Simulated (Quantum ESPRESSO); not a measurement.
# Energy-loss spectra of CaSe at finite momentum, part 2 of 2

What would EELS show for CaSe at finite q? The cell comes from an older database entry, whose edges can differ from later determinations, mostly by under a per cent.

Quantum ESPRESSO 7.5; DFT, PBE, plane waves with norm-conserving potentials (PseudoDojo), scalar-relativistic, Liouville-Lanczos linear response at finite momentum transfer.

So far. Step 2 (Ground state): There is a gap, 2.09 eV on this mesh (points off the mesh can give less).

The database entry behind the starting cell differs from later determinations by our own check (0.1 to 0.3 % short, probably kX units), so it need not match the best structure at ambient conditions.

## (4) Loss function, TDDFT (continued)

|q| = 0.30 Å⁻¹. The momentum lies along (1.00, 0.00, 0.00); sum at mesh points, not converged in k. Table of loss function −Im 1/ε(q,E), q = 0.30 Å⁻¹ by energy loss; read off at these points:

energy loss (eV), loss function −Im 1/ε(q,E), q = 0.30 Å⁻¹ and a bar from the least value:
```
      0.0       0.00 
      1.0       0.00 
      2.0       0.00 
      3.0       0.01 
      4.0       0.01 
      5.0       0.03 #
      6.0       0.10 ##
      7.0       0.18 ###
      8.0       0.25 #####
      9.0       0.35 #######
     10.0       0.46 #########
     11.0       0.61 ############
     12.0       0.80 ################
     13.0       1.06 ####################
     14.0       1.33 ##########################
     15.0       1.53 ##############################
     15.4       1.56 ##############################
     16.0       1.51 #############################
     17.0       1.27 #########################
     18.0       0.97 ###################
     19.0       0.73 ##############
     20.0       0.55 ###########
     21.0       0.43 ########
     22.0       0.36 #######
     23.0       0.32 ######
     24.0       0.30 ######
     25.0       0.29 ######
     26.0       0.30 ######
     27.0       0.32 ######
     28.0       0.35 #######
     29.0       0.39 ########
     30.0       0.44 ########
     31.0       0.48 #########
     32.0       0.51 ##########
     33.0       0.52 ##########
     34.0       0.51 ##########
     35.0       0.49 ##########
     36.0       0.47 #########
     37.0       0.45 #########
     38.0       0.42 ########
     39.0       0.39 ########
     40.0       0.36 #######
```

## (5) Loss function, RPA

At finite momentum transfer the loss function −Im 1/ε shows plasmons and single-particle transitions.

The input, eels.in:

```
&lr_input
  prefix = 'x'
  outdir = './tmp'
  restart = .false.
/
&lr_control
  calculator = 'lanczos'
  itermax = 300
  q1 = 0.1996
  q2 = 0.0
  q3 = 0.0
  approximation = 'RPA_with_CLFE'
  pseudo_hermitian = .true.
/
```

The input, spectrum.in:

```
&lr_input
  prefix = 'x'
  outdir = './tmp'
  eels = .true.
  itermax0 = 300
  itermax = 20000
  extrapolation = 'osc'
  epsil = 0.02205
  units = 1
  start = 0.0
  end = 40
  increment = 0.08
/
```

Command:

```bash
$ mpirun -n 4 turbo_eels.x -nk 4 -in eels.in
$ turbo_spectrum.x -in spectrum.in
```

Log:

```text
[banner, memory and clock lines left out]

     IMPORTANT: XC functional enforced from input :
     Exchange-correlation= PBE
                           (   1   4   3   4   0   0   0)
     Any further DFT definition will be discarded

     G-vector sticks info

     I. Timrov, N. Vast, R. Gebauer, and S. Baroni,
     Electron energy loss and inelastic x-ray scattering cross sections
     from time-dependent density-functional perturbation theory
     Phys. Rev. B 88, 064301 (2013); ibid. 91, 139901 (2015).

     I. Timrov, N. Vast, R. Gebauer, and S. Baroni,
[...]
Lanczos iteration:    299
     alpha(00000299)=  0.000000
     beta (00000299)= 36.245781
     gamma(00000299)= 36.245781
     z1=       1  0.000000000000000E+00  0.000000000000000E+00

     Lanczos iteration:    300
     alpha(00000300)=  0.000000
     beta (00000300)= 36.604662
     gamma(00000300)= 36.604662
     z1=       1 -0.538288189303878E-02  0.680670718206658E-14
     End of Lanczos iterations

     Finished linear response calculation...

                                        0.00s GPU  (     150 calls)
                                        0.00s GPU  (    2700 calls)

     US routines

     EELS routines
                                        0.00s GPU  (     150 calls)
```

Elapsed: 3.6 min, on 4 MPI ranks of Arm Neoverse V2, shared host; peak memory 0.21 GiB; 14 min of CPU time.

Read-outs, printed or worked out from the files:

- f-sum rule violated by: 64.08 %
- centre of weight of the strongest loss peak in the window: 15.31 eV

|q| = 0.30 Å⁻¹. The momentum lies along (1.00, 0.00, 0.00); sum at mesh points, not converged in k. Loss function −Im 1/ε(q,E), q = 0.30 Å⁻¹ against energy loss; read off at these points:

| energy loss (eV) | loss function −Im 1/ε(q,E), q = 0.30 Å⁻¹ |
| --- | --- |
| 0.0 | 0 |
| 2.0 | 0.00488 |
| 4.0 | 0.0135 |
| 6.0 | 0.103 |
| 8.0 | 0.252 |
| 10.0 | 0.441 |
| 12.0 | 0.778 |
| 14.0 | 1.28 |
| 15.3 | 1.44 |
| 16.0 | 1.38 |
| 18.0 | 0.929 |
| 20.0 | 0.582 |
| 22.0 | 0.410 |
| 24.0 | 0.339 |
| 26.0 | 0.329 |
| 28.0 | 0.359 |
| 30.0 | 0.410 |
| 32.0 | 0.437 |
| 34.0 | 0.414 |
| 36.0 | 0.378 |
| 38.0 | 0.364 |
| 40.0 | 0.358 |

The centre of weight of the strongest loss peak goes from 15.4 to 15.3 eV, at about the same cost.

## (6) Summary of results

```json
{
 "centre of weight of the strongest loss peak in the window (loss function, TDDFT, q = 0.30 per Å)": "15.4 eV",
 "centre of weight of the strongest loss peak in the window (loss function, RPA, q = 0.30 per Å)": "15.3 eV"
}
```

The centre of weight of the loss peak changes by under 1 % in “loss function, RPA”. At q = 0.30 Å⁻¹ the loss function has distinct maxima near 15.4 eV and 33.0 eV. Heights and fine structure depend on the k-mesh and the broadening typed, and on the length of the Lanczos chain. The window ends at 40 eV, and stronger loss can lie above it. Excitons are missing, and the PBE gap shifts the onset of loss.

[Machine, clock, banner and «Message from routine» lines are left out of the logs.]

[Logs are printed without paths, hosts, clocks, repeated set-up lines and the standing remarks that a program may print on its own settings, such as how far it seeks lower states.]

[Hosts, paths, dates, database ids (printed as entryN), source tags and the programs' standing remarks are cut or masked in the printed files.]
